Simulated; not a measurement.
# Monolayer Bi2Te2S: surface electronic structure

How far below the vacuum do the levels of monolayer Bi2Te2S lie, and where along the normal do they sit?

Calculated with an electronic-structure code; DFT, PBEsol, plane-wave PAW, default files, scalar-relativistic, in the first sound run; inputs show where later runs differ.

The database entry behind the starting cell is an old determination (1934), so it need not match the best structure at ambient conditions.

### 1. The starting structure

The structure is trigonal, space group R-3m (No. 166). Conventional cell: a = 4.325 Å, b = 4.325 Å, c = 30.071 Å, α = 90.00°, β = 90.00°, γ = 120.00°. Nearest to Bi lie 3 S at 3.06 Å and 3 Te at 3.13 Å. Nearest to Te lie 3 Bi at 3.13 Å. Nearest to S lie 6 Bi at 3.06 Å. Farther neighbours and most contacts between anions are not listed.

### 2. The crystal that the slab is cut from

The crystal itself, as given and without relaxation, is the reference for what the surface changes.

The input, input.yaml:

```yaml
crystal:
  lattice:
    - [2.1627153757, 1.2486443043, 10.0235946449]
    - [-2.1627153757, 1.2486443043, 10.0235946449]
    - [0.0, -2.4972886087, 10.0235946449]
  atoms:
    - { symbol: Bi, position: [0.392, 0.392, 0.392] }
    - { symbol: Bi, position: [0.608, 0.608, 0.608] }
    - { symbol: Te, position: [0.788, 0.788, 0.788] }
    - { symbol: Te, position: [0.212, 0.212, 0.212] }
    - { symbol: S, position: [0.0, 0.0, 0.0] }
kpoints:
  mp_grid: { grid: [6, 6, 6] }
scf:
  occupations: { method: fermi_dirac, width: 0.02 }
  n_extra_bands: 4
hamiltonian:
  xc: pbesol
  pseudopotentials: { kind: paw }
output:
  forces: true
  stress: true
```

Run with:

```
dft run input.yaml --threads 4 --pin off --max-ram 8192MiB --backend cpu --events-out ev --progress --plain --runs-dir out
```

Numbers of over 12 decimals in the logs are rounded to 6 here.

What it wrote:

```text
basis.fft_grid_basis auto: the FFT boxes are laid along the combinations [[1, 0, -1], [0, 1, -1], [0, 0, 1]] of the cell's own vectors, 4.325, 4.325 and 10.330 Å long. The dense box has 30×30×72 points. Along the cell's own vectors, as sized, it would have 72×72×72, 5.76 times as many. Of the 12 symmetry operations that the crystal satisfies within crystal.symmetry.tolerance (time reversal apart; of a slab, those tha [...]
scf.n_extra_bands = 4 over 34 filled bands (N_el = 68.0): the run solves 38 bands
Engine: dft, x86_64-unknown-linux-gnu
Pseudopotentials: kind: paw
Pseudopotential: Bi, paw, valence charge 15, recommended cutoff 420 eV (normal), Bi.paw
Pseudopotential: Te, paw, valence charge 16, recommended cutoff 420 eV (normal), Te.paw
Pseudopotential: S, paw, valence charge 6, recommended cutoff 420 eV (normal), S.paw
Functional definition: PBEsol
  exchange = pbesol_x
  correlation = pbesol_c
Crystal: 5 atoms, lattice volume = 162.410 Å³
Basis set: ecut = 420 eV, 3189 PW (Γ), FFT grids on a1−a3, a2−a3, a3, exchange–correlation on 60×60×144 points (8 copies of the dense FFT grid, shifted against one another)
Bands: 38, of which v1, the nominal top of the filled ones, is band 34 counted from 1 (33 counted from 0)
Symmetry: 12 space group operations
Space group: R-3m (ITA 166), of the structure as read, at distance tolerance 5.5e-5 Å
k-points: 32 of 216
Non-local potential: Bi, projectors of the file, l = 0: 2, l = 1: 2, l = 2: 2, l = 3: 2
Non-local potential: Te, projectors of the file, l = 0: 2, l = 1: 2, l = 2: 2, l = 3: 2
Non-local potential: S, projectors of the file, l = 0: 2, l = 1: 2, l = 2: 2
PAW form: soft (Blöchl's): semilocal exchange-correlation on the pseudo side does not see the compensation charge
PAW frozen core: Bi, regenerated for the run's functional, and the local potential with it (the file was generated under x = pbe(κ = 0.804, μ = 0.219515), c = pbe(β = 0.066725))
PAW frozen core: Te, regenerated for the run's functional, and the local potential with it (the file was generated under x = pbe(κ = 0.804, μ = 0.219515), c = pbe(β = 0.066725))
PAW frozen core: S, regenerated for the run's functional, and the local potential with it (the file was generated under x = pbe(κ = 0.804, μ = 0.219515), c = pbe(β = 0.066725))
PAW one-centre angular grid: Bi, 590 points (default); XC on 64 Gauss nodes
PAW one-centre angular grid: Te, 590 points (default); XC on 64 Gauss nodes
PAW one-centre angular grid: S, 110 points (default); XC on 64 Gauss nodes
Initial density: superposition of atomic densities (neutral atoms: chi_scale 0, normalization atom), corrected by the library's trained network
Initial wavefunctions: pseudopotential atomic-orbital guess
Functional: x = pbesol(κ = 0.804, μ = 0.123457), c = pbesol(β = 0.046)
SCF iter   1: F=—  HF=-39173.200789 eV  |F-HF|=—  |Δ(HF+E_count)|=         —  Δρ=2.62e-3  dr2=2.37e-2  ethr=1.77e-3  ⟨swp⟩=7.5  Hψ=5004  notcnv=0
preconditioner: auto → Resta (q_TF=auto, 2.360 Å⁻¹)  ε∞=5.4  [insulator: Δε(μ)=0.150 eV  Ē_g=7.344 eV  σ=0.020 eV  W_gap=0.95  n_scr=36 (ndim 8)  ℏωp=15.4 eV  f_vac=0.010  D(μ)=0.02/eV (n_scr^D=0)  ε∞_Penn≈5.4]
SCF iter   2: F=—  HF=-39173.192408 eV  |F-HF|=—  |Δ(HF+E_count)|=   8.38e-3  Δρ=1.05e-3  dr2=2.01e-3  ethr=3.49e-5  ⟨swp⟩=3.0  Hψ=2340  notcnv=0
SCF iter   3: F=—  HF=-39173.192095 eV  |F-HF|=—  |Δ(HF+E_count)|=   3.13e-4  Δρ=3.73e-4  dr2=3.66e-4  ethr=2.96e-6  ⟨swp⟩=2.2  Hψ=2034  notcnv=0
SCF iter   4: F=—  HF=-39173.192127 eV  |F-HF|=—  |Δ(HF+E_count)|=   3.23e-5  Δρ=1.72e-4  dr2=1.06e-4  ethr=5.39e-7  ⟨swp⟩=2.0  Hψ=1359  notcnv=0
SCF iter   5: F=—  HF=-39173.192138 eV  |F-HF|=—  |Δ(HF+E_count)|=   1.05e-5  Δρ=6.54e-5  dr2=2.14e-5  ethr=1.56e-7  ⟨swp⟩=2.0  Hψ=1442  notcnv=0
SCF iter   6: F=—  HF=-39173.192159 eV  |F-HF|=—  |Δ(HF+E_count)|=   2.15e-5  Δρ=1.77e-5  dr2=7.83e-7  ethr=3.15e-8  ⟨swp⟩=2.0  Hψ=1389  notcnv=0
SCF iter   7: F=-39173.192160 eV  HF=-39173.192160 eV  |F-HF|=3.58e-8  |Δ(HF+E_count)|=   6.17e-7  Δρ=3.79e-6  dr2=3.30e-8  ethr=1.47e-10  ⟨swp⟩=5.9  Hψ=5478  notcnv=0
SCF 1 converged in 7 iterations: F = -39173.192160 eV  dr2 = 3.30e-8
  greatest PAW one-centre occupation: 0.998 electrons in one spin orbital (limit 2), on the Te atom at site 3 (counted from 0), in its partial waves of l = 2
SCF converged after 7 iterations
Free energy (F): -39173.192160 eV
Harris-Foulkes:  -39173.192160 eV  (|F-HF|=3.58e-8)
Internal energy: -39173.192134 eV  (E = F + TS)
E sigma→0 (E₀):  -39173.192147 eV
Entropy (-TS):   -0.000026 eV (-0.005 meV/atom)
Fermi energy:    8.259240 eV
--- Per-component energies (eV) ---
  E_band       = -786.255428
  E_kinetic    = 1065.149159
  E_local      = -5920.281046  (includes V_loc(G=0)·N_el)
  E_nonlocal   = 539.560980
  E_hartree    = 2724.990545
  E_xc         = -641.522452
  E_vxc        = -581.159136  (∫ρ·V_xc dr)
  E_paw        = -30771.648849  (= ΣΔE_a)
  E_vpaw       = -1339.507518  (= ΣTr[D̂ρ^β])
  E_aug_tail   = -0.001291  (compensation charges beyond the density's cutoff)
  E_ewald      = -6170.430265
  E_core_change = 0.991084  (= ΣΔE_core)
  E_smearing   = -0.000026  (= −TS)
  E_closure    = -0.000000  (closes the sum)
  Σ components = -39173.192160   (vs F -39173.192160, Δ=0.00e0)
--- Forces (eV/Å), atoms counted from 1 ---
  atom   1  Bi    -0.00000000    -0.00000000     0.41846500
  atom   2  Bi     0.00000000     0.00000000    -0.41846500
  atom   3  Te    -0.00000000     0.00000000    -0.77804567
  atom   4  Te     0.00000000    -0.00000000     0.77804567
  atom   5  S     -0.00000000     0.00000000     0.00000000
  max |Σ_I F_I| component: 1.11e-16 eV/Å
--- Stress (GPa, compression-positive) ---
       -3.730835       0.000000       0.000000
        0.000000      -3.730835       0.000000
        0.000000       0.000000      -4.637534
  P = ⅓ Tr σ = -4.0331 GPa (-40.331 kbar)
```

The job ended after 2.3 s (4 threads of Intel Xeon at 2.60GHz (Ice Lake), shared host; peak memory 0.64 GiB).

In the SCF lines HF is the Harris–Foulkes energy and dr2 the Hartree energy of the density residual, in eV; the loop may stop once dr2 is under the threshold and the program's other checks hold. Hψ counts applications of the Hamiltonian.

This step gave:

* free energy: -39173.1922 eV
* Fermi energy: 8.259 eV
* gap by band count: 0.1726 eV
* symmetry operations: 12
* pressure: -4.033 GPa

The largest force, 0.78 eV/Å, shows that the atoms would still move at this level, mesh and basis. At -4.0 GPa the cell is away from the equilibrium volume of this level: left free, it would shrink.

### 3. Relaxing the atoms

System of this step: Bi2Te2S. The cell holds 5 atoms: 2 Te, 2 Bi and 1 S. Its edges and angles: a = 4.325 Å, b = 4.325 Å, c = 22.297 Å, α = 90.0°, β = 90.0°, γ = 120.0°. It derives from Bi2Te2S. How the cell was made: sheets cut from a layered crystal; 1 sheet. Regions: L1, 1 atom (1 Te); L2, 1 atom (1 Bi); L3, 1 atom (1 S); rest, 2 atoms (1 Bi and 1 Te). Vacuum lies along c.

Levels and vacuum steps follow bond lengths, so the atoms are relaxed first. A dispersion term is on.

The input, input.yaml:

```yaml
crystal:
  lattice:
    - [4.325430751, 0.0, 0.0]
    - [-2.162715376, 3.745932913, 0.0]
    - [0.0, 0.0, 22.2971769015]
  atoms:
    - { symbol: Te, position: [0.333333333, 0.666666667, 0.663634547] }
    - { symbol: Bi, position: [0.0, 0.0, 0.579120001] }
    - { symbol: S, position: [0.666666667, 0.333333333, 0.5] }
    - { symbol: Bi, position: [0.333333333, 0.666666667, 0.420879999] }
    - { symbol: Te, position: [0.0, 0.0, 0.336365453] }
kpoints:
  mp_grid: { grid: [6, 6, 1] }
scf:
  occupations: { method: fermi_dirac, width: 0.02 }
  n_extra_bands: 8
hamiltonian:
  xc: pbesol
  pseudopotentials: { kind: paw }
  dispersion: d3bj
output:
  forces: true
  write_potential: true
  volumetric_format: []
relax:
  f_tol: 0.03
  max_steps: 45
```

What it wrote:

```text
[...]
Crystal: 5 atoms, lattice volume = 361.276 Å³
Basis set: ecut = 420 eV, 7053 PW (Γ), exchange–correlation on 60×60×300 points (8 copies of the dense FFT grid, shifted against one another)
Bands: 42, of which v1, the nominal top of the filled ones, is band 34 counted from 1 (33 counted from 0)
Symmetry: 12 space group operations
[...]
k-points: 7 of 36
[...]
SCF iter   1: F=—  HF=-39174.467873 eV  |F-HF|=—  |Δ(HF+E_count)|=         —  Δρ=2.12e-3  dr2=4.25e-2  ethr=1.77e-3  ⟨swp⟩=10.4  Hψ=1460  notcnv=0  defer=1
[...]
SCF iter   6: F=-39174.462597 eV  HF=-39174.462596 eV  |F-HF|=7.88e-7  |Δ(HF+E_count)|=   2.37e-5  Δρ=1.45e-5  dr2=1.20e-6  ethr=3.31e-8  ⟨swp⟩=12.9  Hψ=2983  notcnv=0
SCF 1 converged in 6 iterations: F = -39174.462597 eV  dr2 = 1.20e-6
[...]
relax step   1: F+E_penalty+E_count = -39174.46259674 eV  Δ(F+E_penalty+E_count) = +0.000e0 eV  max|allowed force component| = 1.050e0 eV/Å  Δτ_max = 0.0000 Å  (6 SCF iters, dr2 threshold 2.25e-5 eV, accepted)
[...]
iter 1 solved again at ethr=2.03e-4 eV; its pass at ethr=3.10e-3 eV (dr2=1.38e-1 eV) is discarded
[...]
SCF iter   5: F=-39174.666155 eV  HF=-39174.666164 eV  |F-HF|=9.19e-6  |Δ(HF+E_count)|=   3.51e-5  Δρ=5.55e-5  dr2=2.87e-5  ethr=1.01e-7  ⟨swp⟩=11.4  Hψ=2777  notcnv=0
SCF 2 converged in 5 iterations: F = -39174.666155 eV  dr2 = 2.87e-5
relax step   2: F+E_penalty+E_count = -39174.66615508 eV  Δ(F+E_penalty+E_count) = -2.036e-1 eV  max|allowed force component| = 4.871e-1 eV/Å  Δτ_max = 0.1946 Å  (5 SCF iters, dr2 threshold 6.89e-5 eV, accepted)
[...]
SCF iter   6: F=-39174.706323 eV  HF=-39174.706325 eV  |F-HF|=1.51e-6  |Δ(HF+E_count)|=   1.66e-5  Δρ=2.07e-5  dr2=3.35e-6  ethr=2.18e-8  ⟨swp⟩=13.0  Hψ=2882  notcnv=0
SCF 3 converged in 6 iterations: F = -39174.706323 eV  dr2 = 3.35e-6
relax step   3: F+E_penalty+E_count = -39174.70632302 eV  Δ(F+E_penalty+E_count) = -4.017e-2 eV  max|allowed force component| = 3.122e-1 eV/Å  Δτ_max = 0.1942 Å  (6 SCF iters, dr2 threshold 1.48e-5 eV, accepted)
[...]
relax step   4: F+E_penalty+E_count = -39174.72271221 eV  Δ(F+E_penalty+E_count) = -1.639e-2 eV  max|allowed force component| = 9.792e-2 eV/Å  Δτ_max = 0.0459 Å  (5 SCF iters, dr2 threshold 2.10e-5 eV, accepted)
[...]
relax step   5: F+E_penalty+E_count = -39174.72462896 eV  Δ(F+E_penalty+E_count) = -1.917e-3 eV  max|allowed force component| = 9.190e-4 eV/Å  Δτ_max = 0.0218 Å  (5 SCF iters, dr2 threshold 9.43e-7 eV, accepted)
[...]
SCF iter   4: F=-39174.724629 eV  HF=-39174.724629 eV  |F-HF|=8.95e-10  |Δ(HF+E_count)|=   5.59e-8  Δρ=6.24e-7  dr2=1.97e-9  ethr=1.47e-10  ⟨swp⟩=9.0  Hψ=2141  notcnv=0
SCF 6 converged in 4 iterations: F = -39174.724629 eV  dr2 = 1.97e-9
relax step   6: F+E_penalty+E_count = -39174.72462918 eV  Δ(F+E_penalty+E_count) = -2.241e-7 eV  max|allowed force component| = 1.074e-3 eV/Å  Δτ_max = 0.0000 Å  (4 SCF iters, accepted)
NSCF: frozen V_eff on 7 k-points
the band table was solved once a step of the walk had ended and its energy, with any forces and stress, was formed, with the checks that follow a solve (1567 applications of the Hamiltonian). They found nothing against the state; the energy, forces and stress were not computed again (output.eigenvalues in the input reference)
SCF converged after 4 iterations
Free energy (F): -39174.724629 eV
[...]
Internal energy: -39174.724629 eV  (E = F + TS)
E sigma→0 (E₀):  -39174.724629 eV
Fermi energy:    0.553586 eV
[...]
--- Forces (eV/Å), atoms counted from 1 ---
  atom   1  Te     0.00000000     0.00000000     0.00107433
  atom   2  Bi     0.00000000     0.00000000     0.00076676
  atom   3  S      0.00000000    -0.00000000     0.00000000
  atom   4  Bi    -0.00000000    -0.00000000    -0.00076676
  atom   5  Te    -0.00000000    -0.00000000    -0.00107433
  max |Σ_I F_I| component: 1.16e-18 eV/Å
--- Band table (eV; the first three rows and the last of 7) ---
  k-point 0: bands = [... 30 lower, -0.4261, -0.1987, -0.0678, -0.0678, 0.9132, 1.9831, 1.9831, 2.7499, ... 4 higher]
  k-point 1: bands = [... 30 lower, -0.6846, -0.1751, -0.1449, 0.0878, 1.7287, 2.4217, 2.6553, 3.0441, ... 4 higher]
  k-point 2: bands = [... 30 lower, -1.2198, -0.5248, -0.2681, 0.0746, 1.9380, 2.9688, 3.3381, 3.7172, ... 4 higher]
  k-point 6: bands = [... 30 lower, -1.6010, -0.8073, 0.0310, 0.0310, 2.6339, 3.6842, 3.6842, 4.3773, ... 4 higher]
--- Relaxed structure (6 steps of the walk, 6 accepted, 0 SCFs on fresh bases) ---
  F+E_penalty+E_count = -39174.72462918 eV   max|allowed force component| = 1.074e-3 eV/Å
  atoms:
    - { symbol: Te, position: [0.333333, 0.666667, 0.649835] }
    - { symbol: Bi, position: [1.6653345371962288e-17, -1.7393494072967972e-17, 0.572679] }
    - { symbol: S, position: [0.666667, 0.333333, 0.500000] }
    - { symbol: Bi, position: [0.333333, 0.666667, 0.427321] }
    - { symbol: Te, position: [1.6653345371962288e-17, -1.7393494072967972e-17, 0.350165] }
```

It took 8 s on 4 threads; peak memory 0.84 GiB; 29 s of CPU time.

Step by step:

```tsv
step	energy less that of the first step (eV)	largest force component (eV/Å)
1	0.0000	1.0498
2	-0.2036	0.4871
3	-0.2437	0.3122
4	-0.2601	0.0979
5	-0.2620	0.0009
6	-0.2620	0.0011
```

Forces are held to the 12 operations that the run works with; a distortion that breaks them can't arise in this run.

The atoms that moved most (Å):

```tsv
atom	dx	dy	dz	length
Te1	0.000	0.000	-0.308	0.308
Te5	0.000	0.000	0.308	0.308
Bi2	0.000	0.000	-0.144	0.144
Bi4	0.000	0.000	0.144	0.144
```

The relaxed structure:

```cif
data_structure
_symmetry_space_group_name_H-M 'P 1'
_symmetry_Int_Tables_number 1
_cell_length_a 4.3254
_cell_length_b 4.3254
_cell_length_c 22.2972
_cell_angle_alpha 90.000
_cell_angle_beta 90.000
_cell_angle_gamma 120.000
_cell_volume 361.28
loop_
_atom_site_label
_atom_site_type_symbol
_atom_site_fract_x
_atom_site_fract_y
_atom_site_fract_z
_atom_site_occupancy
Te1 Te 0.33333 0.66667 0.64984 1
Bi2 Bi 0.00000 0.00000 0.57268 1
S3 S 0.66667 0.33333 0.50000 1
Bi4 Bi 0.33333 0.66667 0.42732 1
Te5 Te 0.00000 0.00000 0.35016 1
```

This step gave:

| Item | Value |
| --- | --- |
| free energy | -39174.7246 eV |
| Fermi energy | 0.5536 eV |
| gap on the k-mesh | 0.7700 eV |
| ionisation potential, upper face | 5.783 eV |
| upper vacuum level less the lowest empty level (Kohn–Sham affinity) | 5.013 eV |
| ionisation potential, lower face | 5.783 eV |

The relaxation ends 52 meV an atom lower, with a largest force component of 0.0011 eV/Å.

(Continued in part 2 of 3.)

[Logs are printed without paths, hosts, clocks, repeated set-up lines and the standing remarks that a program may print on its own settings, such as how far it seeks lower states.]

[Hosts, paths, dates, database ids (printed as entryN), source tags and the programs' standing remarks are cut or masked in the printed files.]

[Maps of the electrostatic potential energy from the program leave out the sawtooth potential of an applied field or a dipole correction, so their vacuum need not be flat; work functions include it.]
